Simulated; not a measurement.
# Charge state −2 of V_Si in SiC (F-43m)

Aim: the structure, spin and electronic states of V_Si in SiC (F-43m) with charge −2. The model is a cell of 64 host atoms with 1 Si taken out.

Method: plane-wave PAW DFT, r2SCAN; relaxation and single points of a defect supercell at fixed charge in a uniform background.

### Step 1. Set-up

The cell holds 63 atoms: 31 Si and 32 C. Its edges and angles: a = 8.713 Å, b = 8.713 Å, c = 8.713 Å, α = 90.0°, β = 90.0°, γ = 90.0°. It derives from SiC (space group F-43m). Nearest the centre at fractional (0.500, 0.500, 0.500): C31 at 1.89 Å, C46 at 1.89 Å, C53 at 1.89 Å, C8 at 1.89 Å, Si27 at 3.08 Å, Si28 at 3.08 Å, Si19 at 3.08 Å, Si12 at 3.08 Å. The cell carries charge −2.

Structure file:

```xyz
63
Lattice="8.7132 0.0000 0.0000 0.0000 0.0000 -8.7132 0.0000 8.7132 0.0000" Properties=species:S:1:pos:R:3 pbc="T T T"
Si    0.0000    0.0000    0.0000
Si    0.0000    2.1783   -2.1783
Si    2.1783    2.1783    0.0000
Si    2.1783    0.0000   -2.1783
C     1.0891    3.2674   -1.0891
C     1.0891    1.0891   -3.2674
C     3.2674    1.0891   -1.0891
C     3.2674    3.2674   -3.2674
Si    0.0000    4.3566    0.0000
Si    0.0000    6.5349   -2.1783
Si    2.1783    6.5349    0.0000
Si    2.1783    4.3566   -2.1783
C     1.0891    7.6240   -1.0891
C     1.0891    5.4457   -3.2674
C     3.2674    5.4457   -1.0891
C     3.2674    7.6240   -3.2674
Si    0.0000    0.0000   -4.3566
Si    0.0000    2.1783   -6.5349
Si    2.1783    2.1783   -4.3566
Si    2.1783    0.0000   -6.5349
C     1.0891    3.2674   -5.4457
C     1.0891    1.0891   -7.6240
C     3.2674    1.0891   -5.4457
C     3.2674    3.2674   -7.6240
Si    0.0000    4.3566   -4.3566
Si    0.0000    6.5349   -6.5349
Si    2.1783    6.5349   -4.3566
Si    2.1783    4.3566   -6.5349
C     1.0891    7.6240   -5.4457
C     1.0891    5.4457   -7.6240
C     3.2674    5.4457   -5.4457
C     3.2674    7.6240   -7.6240
Si    4.3566    0.0000    0.0000
Si    4.3566    2.1783   -2.1783
Si    6.5349    2.1783    0.0000
Si    6.5349    0.0000   -2.1783
C     5.4457    3.2674   -1.0891
C     5.4457    1.0891   -3.2674
C     7.6240    1.0891   -1.0891
C     7.6240    3.2674   -3.2674
Si    4.3566    4.3566    0.0000
Si    4.3566    6.5349   -2.1783
Si    6.5349    6.5349    0.0000
Si    6.5349    4.3566   -2.1783
C     5.4457    7.6240   -1.0891
C     5.4457    5.4457   -3.2674
C     7.6240    5.4457   -1.0891
C     7.6240    7.6240   -3.2674
Si    4.3566    0.0000   -4.3566
Si    4.3566    2.1783   -6.5349
Si    6.5349    2.1783   -4.3566
Si    6.5349    0.0000   -6.5349
C     5.4457    3.2674   -5.4457
C     5.4457    1.0891   -7.6240
C     7.6240    1.0891   -5.4457
C     7.6240    3.2674   -7.6240
Si    4.3566    6.5349   -6.5349
Si    6.5349    6.5349   -4.3566
Si    6.5349    4.3566   -6.5349
C     5.4457    7.6240   -5.4457
C     5.4457    5.4457   -7.6240
C     7.6240    5.4457   -5.4457
C     7.6240    7.6240   -7.6240
```

Known beforehand: the electronic dielectric constant, 7.06, and the static one, 10.43, computed on the host (DFPT, PBEsol, on the r2SCAN cell), and a cell off the functional's own equilibrium shifts the ionic part.

The cell's shortest repeat is 8.7 Å.

### Step 2. Relaxation, r2SCAN

Random displacements of about 0.05 Å break the site symmetry at the start, so that the relaxation can reach a distorted minimum if there is one. Forces are taken at one point at (¼, ¼, ¼). The cell holds 2 electrons more than the neutral one, with a uniform background that keeps it neutral on the whole.

Input file qm2.relax/input.yaml:

```yaml
crystal:
  lattice:
    - [4.35659249, 0.0, 0.0]
    - [0.0, 0.0, -4.35659249]
    - [0.0, 4.35659249, 0.0]
  atoms:
    - { symbol: Si, position: [0.0, 0.0, 0.0] }
    - { symbol: Si, position: [0.0, 0.5, 0.5] }
    - { symbol: Si, position: [0.5, 0.0, 0.5] }
    - { symbol: Si, position: [0.5, 0.5, 0.0] }
    - { symbol: C, position: [0.25, 0.25, 0.75] }
    - { symbol: C, position: [0.25, 0.75, 0.25] }
    - { symbol: C, position: [0.75, 0.25, 0.25] }
    - { symbol: C, position: [0.75, 0.75, 0.75] }
  supercell: [2, 2, 2]
  defects: [{ vacancy: 56 }]
total_charge: -2
basis:
  ecutwfc: 500
  xc_grid: 2
hamiltonian:
  xc: r2scan
  pseudopotentials: { kind: paw, paw: { folder: soft_1 } }
kpoints:
  mp_grid: { grid: [1, 1, 1], shift: [0.25, 0.25, 0.25] }
scf:
  occupations: { method: fixed }
  max_iter: 100
output:
  forces: true
  charged_corrections: { epsilon: 7.06, static_epsilon: 10.43 }
relax:
  f_tol: 0.02
  max_steps: 80
  random_displacement: { amplitude: 0.05, seed: 4993 }
checkpoint:
  write: "../qm2.relax.run"
  compress: false
  write_wavefunctions: true
  write_every: 100000
```

On the command line:

```
$ dft run input.yaml --threads 8 --pin off --max-ram 15073MiB --backend cpu --events-out ev --progress --plain --runs-dir out
```

Numbers of over 12 decimals in the logs are rounded to 6 here.

Output:

```text
[... repeated set-up lines and file paths are left out, and long positions are rounded to six places ...]
Engine: dft, aarch64-unknown-linux-gnu
Pseudopotentials: kind: paw
Pseudopotential: Si, paw, valence charge 4, recommended cutoff 500 eV (meta_gga), soft_1/Si.paw
Pseudopotential: C, paw, valence charge 4, recommended cutoff 500 eV (meta_gga), soft_1/C.paw
Functional definition: r2SCAN
  parameter k0 = 0.174
  parameter k1 = 0.065
  parameter a1 = 4.9479
  exchange = r2scan_x(k0 = k0, k1 = k1, a1 = a1)
  correlation = r2scan_c
Crystal: 63 atoms, lattice volume = 661.501 Å³
Basis set: ecut = 500 eV, 16831 PW (Γ), exchange–correlation on 128×128×128 points (8 copies of the dense FFT grid, shifted against one another)
Bands: 190, of which v1, the nominal top of the filled ones, is band 127 counted from 1 (126 counted from 0)
Symmetry: 1 space group operations
k-points: 1
Non-local potential: Si, projectors of the file, l = 0: 2, l = 1: 2, l = 2: 1
Non-local potential: C, projectors of the file, l = 0: 2, l = 1: 2, l = 2: 1
PAW form: soft (Blöchl's): semilocal exchange-correlation on the pseudo side does not see the compensation charge
PAW frozen core: Si, regenerated for the run's functional (the file was generated under x = pbe(κ = 0.804, μ = 0.219515), c = pbe(β = 0.066725))
PAW frozen core: C, regenerated for the run's functional (the file was generated under x = pbe(κ = 0.804, μ = 0.219515), c = pbe(β = 0.066725))
PAW one-centre angular grid: Si, 302 points (default); XC on 160 Gauss nodes
PAW one-centre angular grid: C, 302 points (default); XC on 219 of its mesh's 2255 points in the sphere
Initial density: superposition of atomic densities (chi_scale 0.1, normalization cell, long waves kept (reshape's long-wave potential 0.08 eV rms))
Initial wavefunctions: pseudopotential atomic-orbital guess
Functional: x = r2scan, c = r2scan; τ floored in thin density (d = 2e-4 eV/Å³)
SCF iter   1: F=—  HF=-27883.090064 eV  |F-HF|=—  |Δ(HF+E_count)|=         —  Δρ=1.28e-1  dr2=1.35e2  dr2_τ=1.58e1  ethr=3.10e-3  ⟨swp⟩=5.0  Hψ=660  notcnv=0  defer=59
preconditioner: auto → Resta (q_TF=auto, 2.326 Å⁻¹)  ε∞=3.9  [insulator: Δε(μ)=0.236 eV  Ē_g=13.414 eV  n_scr=146 (ndim 8)  ℏωp=23.0 eV  f_vac=0.000  ε∞_Penn≈3.9]
SCF iter   2: F=—  HF=-27851.999989 eV  |F-HF|=—  |Δ(HF+E_count)|=    3.11e1  Δρ=5.48e-2  dr2=2.36e1  dr2_τ=1.94e0  ethr=3.10e-3  ⟨swp⟩=5.0  Hψ=429  notcnv=0  defer=59
SCF iter   3: F=—  HF=-27854.356686 eV  |F-HF|=—  |Δ(HF+E_count)|=    2.36e0  Δρ=3.70e-2  dr2=1.51e1  dr2_τ=1.11e0  ethr=3.10e-3  ⟨swp⟩=4.0  Hψ=266  notcnv=0  defer=59
SCF iter   4: F=—  HF=-27852.253188 eV  |F-HF|=—  |Δ(HF+E_count)|=    2.10e0  Δρ=2.09e-2  dr2=4.54e0  dr2_τ=7.26e-2  ethr=3.10e-3  ⟨swp⟩=3.0  Hψ=216  notcnv=0  defer=60
SCF iter   5: F=—  HF=-27853.432733 eV  |F-HF|=—  |Δ(HF+E_count)|=    1.18e0  Δρ=2.47e-2  dr2=8.55e0  dr2_τ=3.61e-1  ethr=1.79e-3  ⟨swp⟩=3.0  Hψ=263  notcnv=0  defer=60
SCF iter   6: F=—  HF=-27853.116551 eV  |F-HF|=—  |Δ(HF+E_count)|=   3.16e-1  Δρ=2.73e-2  dr2=1.22e1  dr2_τ=2.41e-1  ethr=1.79e-3  ⟨swp⟩=2.0  Hψ=234  notcnv=0  defer=59
SCF iter   7: F=—  HF=-27852.488289 eV  |F-HF|=—  |Δ(HF+E_count)|=   6.28e-1  Δρ=1.96e-2  dr2=5.93e0  dr2_τ=9.46e-2  ethr=1.79e-3  ⟨swp⟩=2.0  Hψ=199  notcnv=0  defer=59
SCF iter   8: F=—  HF=-27852.246359 eV  |F-HF|=—  |Δ(HF+E_count)|=   2.42e-1  Δρ=1.52e-2  dr2=3.57e0  dr2_τ=6.94e-2  ethr=1.79e-3  ⟨swp⟩=2.0  Hψ=137  notcnv=0  defer=59
SCF iter   9: F=—  HF=-27852.093490 eV  |F-HF|=—  |Δ(HF+E_count)|=   1.53e-1  Δρ=1.13e-2  dr2=1.95e0  dr2_τ=2.23e-2  ethr=1.40e-3  ⟨swp⟩=1.0  Hψ=198  notcnv=0  defer=59
SCF iter  10: F=—  HF=-27852.042310 eV  |F-HF|=—  |Δ(HF+E_count)|=   5.12e-2  Δρ=1.19e-2  dr2=2.16e0  dr2_τ=3.68e-2  ethr=7.69e-4  ⟨swp⟩=1.0  Hψ=131  notcnv=0  defer=59
SCF iter  11: F=—  HF=-27852.047350 eV  |F-HF|=—  |Δ(HF+E_count)|=   5.04e-3  Δρ=1.60e-2  dr2=3.88e0  dr2_τ=7.72e-2  ethr=7.69e-4  ⟨swp⟩=1.0  Hψ=131  notcnv=0  defer=59
SCF iter  12: F=—  HF=-27852.014869 eV  |F-HF|=—  |Δ(HF+E_count)|=   3.25e-2  Δρ=1.52e-2  dr2=3.47e0  dr2_τ=2.04e-2  ethr=7.69e-4  ⟨swp⟩=1.0  Hψ=131  notcnv=0  defer=59
SCF iter  13: F=—  HF=-27852.009986 eV  |F-HF|=—  |Δ(HF+E_count)|=   4.88e-3  Δρ=9.77e-3  dr2=1.45e0  dr2_τ=4.71e-2  ethr=7.69e-4  ⟨swp⟩=1.0  Hψ=131  notcnv=0  defer=59
SCF iter  14: F=—  HF=-27851.974256 eV  |F-HF|=—  |Δ(HF+E_count)|=   3.57e-2  Δρ=7.41e-3  dr2=8.32e-1  dr2_τ=2.99e-3  ethr=5.71e-4  ⟨swp⟩=1.0  Hψ=131  notcnv=0  defer=59
SCF iter  15: F=—  HF=-27852.057912 eV  |F-HF|=—  |Δ(HF+E_count)|=   8.37e-2  Δρ=1.63e-2  dr2=4.07e0  dr2_τ=9.44e-2  ethr=3.27e-4  ⟨swp⟩=1.0  Hψ=131  notcnv=0  defer=59  recentre
SCF iter  16: F=—  HF=-27851.973125 eV  |F-HF|=—  |Δ(HF+E_count)|=   8.48e-2  Δρ=9.39e-3  dr2=1.34e0  dr2_τ=3.08e-2  ethr=3.27e-4  ⟨swp⟩=1.0  Hψ=131  notcnv=0  defer=59
SCF iter  17: F=—  HF=-27851.969403 eV  |F-HF|=—  |Δ(HF+E_count)|=   3.72e-3  Δρ=4.96e-3  dr2=3.68e-1  dr2_τ=2.12e-2  ethr=3.27e-4  ⟨swp⟩=1.0  Hψ=198  notcnv=0  defer=59
SCF iter  18: F=—  HF=-27851.973311 eV  |F-HF|=—  |Δ(HF+E_count)|=   3.91e-3  Δρ=7.94e-3  dr2=9.64e-1  dr2_τ=7.81e-3  ethr=1.45e-4  ⟨swp⟩=2.0  Hψ=132  notcnv=0  defer=59  recentre
SCF iter  19: F=—  HF=-27851.969817 eV  |F-HF|=—  |Δ(HF+E_count)|=   3.49e-3  Δρ=3.47e-3  dr2=1.75e-1  dr2_τ=1.40e-3  ethr=1.45e-4  ⟨swp⟩=1.0  Hψ=131  notcnv=0  defer=59
SCF iter  20: F=—  HF=-27851.976222 eV  |F-HF|=—  |Δ(HF+E_count)|=   6.41e-3  Δρ=1.30e-2  dr2=2.56e0  dr2_τ=5.16e-2  ethr=6.87e-5  ⟨swp⟩=1.0  Hψ=131  notcnv=0  defer=59  recentre
SCF iter  21: F=—  HF=-27851.969908 eV  |F-HF|=—  |Δ(HF+E_count)|=   6.31e-3  Δρ=5.12e-3  dr2=3.91e-1  dr2_τ=8.16e-3  ethr=6.87e-5  ⟨swp⟩=1.0  Hψ=131  notcnv=0  defer=59
SCF iter  22: F=—  HF=-27851.982208 eV  |F-HF|=—  |Δ(HF+E_count)|=   1.23e-2  Δρ=1.42e-2  dr2=3.06e0  dr2_τ=4.24e-2  ethr=6.87e-5  ⟨swp⟩=1.0  Hψ=131  notcnv=0  defer=59  recentre
SCF iter  23: F=—  HF=-27851.972567 eV  |F-HF|=—  |Δ(HF+E_count)|=   9.64e-3  Δρ=9.56e-3  dr2=1.39e0  dr2_τ=2.08e-2  ethr=6.87e-5  ⟨swp⟩=1.0  Hψ=131  notcnv=0  defer=59
SCF iter  24: F=—  HF=-27851.969479 eV  |F-HF|=—  |Δ(HF+E_count)|=   3.09e-3  Δρ=4.60e-3  dr2=3.20e-1  dr2_τ=3.62e-3  ethr=6.87e-5  ⟨swp⟩=1.0  Hψ=131  notcnv=0  defer=59
SCF iter  25: F=—  HF=-27851.969146 eV  |F-HF|=—  |Δ(HF+E_count)|=   3.33e-4  Δρ=1.71e-3  dr2=4.24e-2  dr2_τ=5.79e-4  ethr=6.87e-5  ⟨swp⟩=1.0  Hψ=131  notcnv=0  defer=59
SCF iter  26: F=—  HF=-27851.969678 eV  |F-HF|=—  |Δ(HF+E_count)|=   5.32e-4  Δρ=5.20e-3  dr2=4.08e-1  dr2_τ=7.60e-3  ethr=1.67e-5  ⟨swp⟩=1.0  Hψ=131  notcnv=0  defer=59  recentre
[...]
SCF iter  65: F=—  HF=-27854.995524 eV  |F-HF|=—  |Δ(HF+E_count)|=   3.71e-9  Δρ=1.28e-5  dr2=2.67e-6  dr2_τ=4.66e-8  ethr=1.85e-9  ⟨swp⟩=1.0  Hψ=131  notcnv=0  defer=59
SCF iter  66: F=—  HF=-27854.995524 eV  |F-HF|=—  |Δ(HF+E_count)|=   2.11e-9  Δρ=1.18e-5  dr2=2.28e-6  dr2_τ=5.22e-8  ethr=1.05e-9  ⟨swp⟩=1.0  Hψ=131  notcnv=0  defer=59
SCF iter  67: F=—  HF=-27854.995524 eV  |F-HF|=—  |Δ(HF+E_count)|=   3.02e-9  Δρ=2.62e-5  dr2=1.13e-5  dr2_τ=1.54e-7  ethr=8.98e-10  ⟨swp⟩=1.0  Hψ=131  notcnv=0  defer=59  recentre
SCF iter  68: F=—  HF=-27854.995524 eV  |F-HF|=—  |Δ(HF+E_count)|=   3.99e-9  Δρ=1.29e-5  dr2=2.73e-6  dr2_τ=3.72e-8  ethr=8.98e-10  ⟨swp⟩=1.0  Hψ=131  notcnv=0  defer=59
SCF iter  69: F=—  HF=-27854.995524 eV  |F-HF|=—  |Δ(HF+E_count)|=  5.28e-10  Δρ=6.36e-6  dr2=6.65e-7  dr2_τ=1.85e-8  ethr=8.98e-10  ⟨swp⟩=1.0  Hψ=131  notcnv=0  defer=59
SCF iter  70: F=—  HF=-27854.995524 eV  |F-HF|=—  |Δ(HF+E_count)|=  2.04e-10  Δρ=6.68e-6  dr2=7.33e-7  dr2_τ=1.08e-8  ethr=2.62e-10  ⟨swp⟩=1.0  Hψ=131  notcnv=0  defer=59
SCF iter  71: F=—  HF=-27854.995524 eV  |F-HF|=—  |Δ(HF+E_count)|=  2.07e-10  Δρ=5.79e-6  dr2=5.50e-7  dr2_τ=9.57e-9  ethr=2.62e-10  ⟨swp⟩=1.0  Hψ=131  notcnv=0  defer=59
SCF iter  72: F=—  HF=-27854.995524 eV  |F-HF|=—  |Δ(HF+E_count)|=  1.09e-10  Δρ=6.81e-6  dr2=7.60e-7  dr2_τ=1.47e-8  ethr=2.16e-10  ⟨swp⟩=1.0  Hψ=131  notcnv=0  defer=59
SCF iter  73: F=—  HF=-27854.995524 eV  |F-HF|=—  |Δ(HF+E_count)|=  2.62e-10  Δρ=5.21e-6  dr2=4.46e-7  dr2_τ=9.33e-9  ethr=2.16e-10  ⟨swp⟩=1.0  Hψ=131  notcnv=0  defer=59
SCF iter  74: F=—  HF=-27854.995524 eV  |F-HF|=—  |Δ(HF+E_count)|=  4.33e-10  Δρ=2.95e-6  dr2=1.43e-7  dr2_τ=3.11e-9  ethr=1.76e-10  ⟨swp⟩=1.0  Hψ=131  notcnv=0  defer=59
SCF iter  75: F=—  HF=-27854.995524 eV  |F-HF|=—  |Δ(HF+E_count)|=  1.46e-10  Δρ=5.66e-6  dr2=5.26e-7  dr2_τ=9.53e-9  ethr=5.62e-11  ⟨swp⟩=1.0  Hψ=131  notcnv=0  defer=59  recentre
SCF iter  76: F=—  HF=-27854.995524 eV  |F-HF|=—  |Δ(HF+E_count)|=  1.53e-10  Δρ=3.24e-6  dr2=1.72e-7  dr2_τ=3.18e-9  ethr=5.62e-11  ⟨swp⟩=1.0  Hψ=131  notcnv=0  defer=59
SCF iter  77: F=-27854.995524 eV  HF=-27854.995524 eV  |F-HF|=8.34e-8  |Δ(HF+E_count)|=  7.28e-12  Δρ=2.44e-6  dr2=9.83e-8  dr2_τ=2.08e-9  ethr=3.94e-11  ⟨swp⟩=1.0  Hψ=325  notcnv=0
SCF 8 converged in 77 iterations: F = -27854.995524 eV  dr2 = 9.83e-8
relax step   8: F+E_penalty+E_count = -27854.99552378 eV  Δ(F+E_penalty+E_count) = -1.488e-4 eV  max|allowed force component| = 6.480e-3 eV/Å  Δτ_max = 0.0027 Å  (77 SCF iters, accepted)
NSCF: frozen V_eff on 1 k-points
the band table was solved once a step of the walk had ended and its energy, with any forces and stress, was formed, with the checks that follow a solve (1089 applications of the Hamiltonian). They found nothing against the state; [...]
iter 1 solved again at ethr=2.01e-11 eV; its pass at ethr=3.10e-3 eV (dr2=5.10e-8 eV) is discarded
SCF iter   1: F=—  HF=-27854.995524 eV  |F-HF|=—  |Δ(HF+E_count)|=         —  Δρ=2.44e-6  dr2=9.83e-8  dr2_τ=2.08e-9  ethr=2.01e-11  ⟨swp⟩=1.0  Hψ=529  notcnv=0
SCF iter   2: F=—  HF=-27854.995528 eV  |F-HF|=—  |Δ(HF+E_count)|=   4.26e-6  Δρ=6.07e-4  dr2=6.05e-3  dr2_τ=1.30e-4  ethr=2.01e-11  ⟨swp⟩=4.0  Hψ=512  notcnv=0  recentre
SCF iter   3: F=—  HF=-27854.995524 eV  |F-HF|=—  |Δ(HF+E_count)|=   4.25e-6  Δρ=2.32e-5  dr2=8.85e-6  dr2_τ=1.89e-7  ethr=2.01e-11  ⟨swp⟩=2.0  Hψ=230  notcnv=0
SCF iter   4: F=-27854.995524 eV  HF=-27854.995524 eV  |F-HF|=1.86e-8  |Δ(HF+E_count)|=   4.21e-9  Δρ=1.15e-6  dr2=2.19e-8  dr2_τ=4.70e-10  ethr=2.01e-11  ⟨swp⟩=2.0  Hψ=398  notcnv=0
SCF 9 converged in 4 iterations: F = -27854.995524 eV  dr2 = 2.19e-8
NSCF: frozen V_eff on 1 k-points
the band table was solved once a step of the walk had ended and its energy, with any forces and stress, was formed, with the checks that follow a solve (679 applications of the Hamiltonian). They found nothing against the state; [...]
SCF converged after 4 iterations
Free energy (F): -27854.995524 eV
Harris-Foulkes:  -27854.995524 eV  (|F-HF|=1.86e-8)
Internal energy: -27854.995524 eV  (E = F + TS)
E sigma→0 (E₀):  -27854.995524 eV
Fermi energy:    10.109986 eV
--- Per-component energies (eV) ---
  E_band       = 738.034452
  E_kinetic    = 4262.697288
  E_local      = -3243.116200  (includes V_loc(G=0)·N_el)
  E_nonlocal   = 1396.534336
  E_hartree    = 1094.220042
  E_xc         = -3209.130002
  E_vxc        = -3741.668530  (∫ρ·V_xc dr)
  E_paw        = -19320.717550  (= ΣΔE_a)
  E_vpaw       = -299.899007  (= ΣTr[D̂ρ^β])
  E_aug_tail   = 0.000452  (compensation charges beyond the density's cutoff)
  E_vtau       = 175.046026  (kinetic-family band-sum trace: ∫τ·v_τ [+ j·A + Jᵃ·Aᵃ] dr)
  E_ewald      = -8832.321700
  E_core_change = -3.162190  (= ΣΔE_core)
  E_smearing   = -0.000000  (= −TS)
  E_closure    = -0.000000  (closes the sum)
  E_deformation_potential = -35.396541  (in the stress; not in F)
  Σ components = -27854.995524   (vs F -27854.995524, Δ=0.00e0)
--- Forces (eV/Å), atoms counted from 1 ---
  atom   1  Si    -0.00086409    -0.00040400     0.00082495
  atom   2  Si     0.00306261    -0.00073799     0.00053522
  [... 5 atoms left out ...]
  atom   8  C      0.00282688     0.00620453    -0.00356459
  [... 3 atoms left out ...]
  atom  12  Si    -0.00104427    -0.00413992    -0.00134061
  [... 6 atoms left out ...]
  atom  19  Si    -0.00143120     0.00069660     0.00174700
  [... 7 atoms left out ...]
  atom  27  Si    -0.00062422    -0.00080327    -0.00589009
  atom  28  Si     0.00219810     0.00318882     0.00084254
  [... 2 atoms left out ...]
  atom  31  C     -0.00161643    -0.00147325     0.00472255
  [... 12 atoms left out ...]
  atom  44  Si     0.00347117    -0.00393088     0.00119683
  [... 1 atom left out ...]
  atom  46  C      0.00143119    -0.00107790    -0.00054732
  [... 3 atoms left out ...]
  atom  50  Si     0.00282977     0.00313618     0.00269065
  [... 2 atoms left out ...]
  atom  53  C      0.00520287     0.00144181     0.00041452
  [... 10 atoms left out ...]
  max |Σ_I F_I| component: 8.18e-3 eV/Å
--- Charged-cell corrections in eV (Makov–Payne, q = -2.000 e, ε = 10.430) ---
  F (periodic)     = -27854.995524  (uncorrected; the corrections below are reported, never added to it)
  E_corr1          = +0.899136  (monopole, q²α_M/2εL)
  F Makov-Payne    = -27854.096388  (F + E_corr1; no measured alignment; for a localised charge, not one spread in a band: unchecked)
  no potential alignment in this run, which stands beside a crystal: run the host's input off dft write-host-input, and read the two finished runs by dft place-levels (neither reads a slab, a wire or a sheet, whose cell leaves a vacuum)
--- Band table (eV) ---
  k-point 0: bands = ["-6.8707", "-6.0865", "-6.0839", "-5.9325", [... 182 left out ...] "17.7175", "17.7269", "17.7723", "17.7847"]
--- Relaxed structure (8 steps of the walk, 8 accepted, 0 SCFs on fresh bases) ---
  F+E_penalty+E_count = -27854.99552378 eV   max|allowed force component| = 6.480e-3 eV/Å
  atoms:
    - { symbol: Si, position: [-0.000630, 0.000248, -0.000276] }
    - { symbol: Si, position: [0.000263, 0.250320, 0.249968] }
    [... 5 atoms left out ...]
    - { symbol: C, position: [0.366773, 0.366281, 0.365750] }
    [... 3 atoms left out ...]
    - { symbol: Si, position: [0.253904, 0.254007, 0.495166] }
    [... 6 atoms left out ...]
    - { symbol: Si, position: [0.253785, 0.495697, 0.253645] }
    [... 7 atoms left out ...]
    - { symbol: Si, position: [0.251569, 0.500202, 0.747375] }
    - { symbol: Si, position: [0.251990, 0.747749, 0.499270] }
    [... 2 atoms left out ...]
    - { symbol: C, position: [0.363996, 0.638274, 0.637602] }
    [... 12 atoms left out ...]
    - { symbol: Si, position: [0.746229, 0.252223, 0.499711] }
    [... 1 atom left out ...]
    - { symbol: C, position: [0.634974, 0.364434, 0.636285] }
    [... 3 atoms left out ...]
    - { symbol: Si, position: [0.499328, 0.747949, 0.251064] }
    [... 2 atoms left out ...]
    - { symbol: C, position: [0.635163, 0.636835, 0.363700] }
    [... 10 atoms left out ...]
```

The job ended after 4.2 min (8 threads of Arm Neoverse N1, shared host; peak memory 1.3 GiB; 31 min of CPU time).

Relaxation path:

| step | energy less that of the first step (eV) | largest force component (eV/Å) |
| --- | --- | --- |
| 1 | 0.0000 | 2.6696 |
| 2 | -2.2629 | 1.5404 |
| 3 | -2.8711 | 0.8205 |
| 4 | -2.9151 | 0.8412 |
| 5 | -3.0245 | 0.0712 |
| 6 | -3.0255 | 0.0334 |
| 7 | -3.0260 | 0.0138 |
| 8 | -3.0261 | 0.0065 |

The atoms that moved most (Å, from the sites as typed, ahead of the random displacement, the mean shift of all atoms taken out):

| atom | dx | dy | dz | length |
| --- | --- | --- | --- | --- |
| C31 | -0.089 | 0.113 | -0.114 | 0.184 |
| C53 | 0.095 | -0.095 | -0.102 | 0.169 |
| C46 | 0.093 | 0.102 | 0.094 | 0.167 |
| C8 | -0.065 | -0.077 | 0.077 | 0.127 |
| Si19 | 0.039 | 0.035 | 0.039 | 0.066 |
| Si12 | 0.040 | -0.039 | -0.033 | 0.065 |
| Si34 | -0.035 | 0.032 | -0.033 | 0.058 |
| Si51 | -0.028 | 0.022 | 0.004 | 0.036 |

The largest force component ends at 0.0065 eV/Å, within the tolerance of 0.02 eV/Å. The energy fell by 3.03 eV, counted from the randomly displaced start.

Neighbours of the ideal centre at the end:

| atom | distance (Å) |
| --- | --- |
| C8 | 2.018 |
| C46 | 2.047 |
| C53 | 2.054 |
| C31 | 2.072 |
| Si12 | 3.032 |
| Si19 | 3.035 |
| Si34 | 3.036 |
| Si51 | 3.043 |
| Si44 | 3.044 |
| Si42 | 3.050 |
| Si58 | 3.054 |
| Si28 | 3.054 |
| Si27 | 3.055 |
| Si59 | 3.058 |
| Si50 | 3.061 |
| Si57 | 3.072 |

[end of part 1 of 2]

[Logs are printed without paths, hosts, clocks, repeated set-up lines and the standing remarks that a program may print on its own settings, such as how far it seeks lower states.]

[Hosts, paths, dates, database ids (printed as entryN), source tags and the programs' standing remarks are cut or masked in the printed files.]

[A defect's name tells the site on which it was built; relaxed atoms can leave that site.]

[For some hosts the program warned that the k-mesh of the response run may be too coarse for force constants and the static dielectric constant; such warnings are not shown here.]
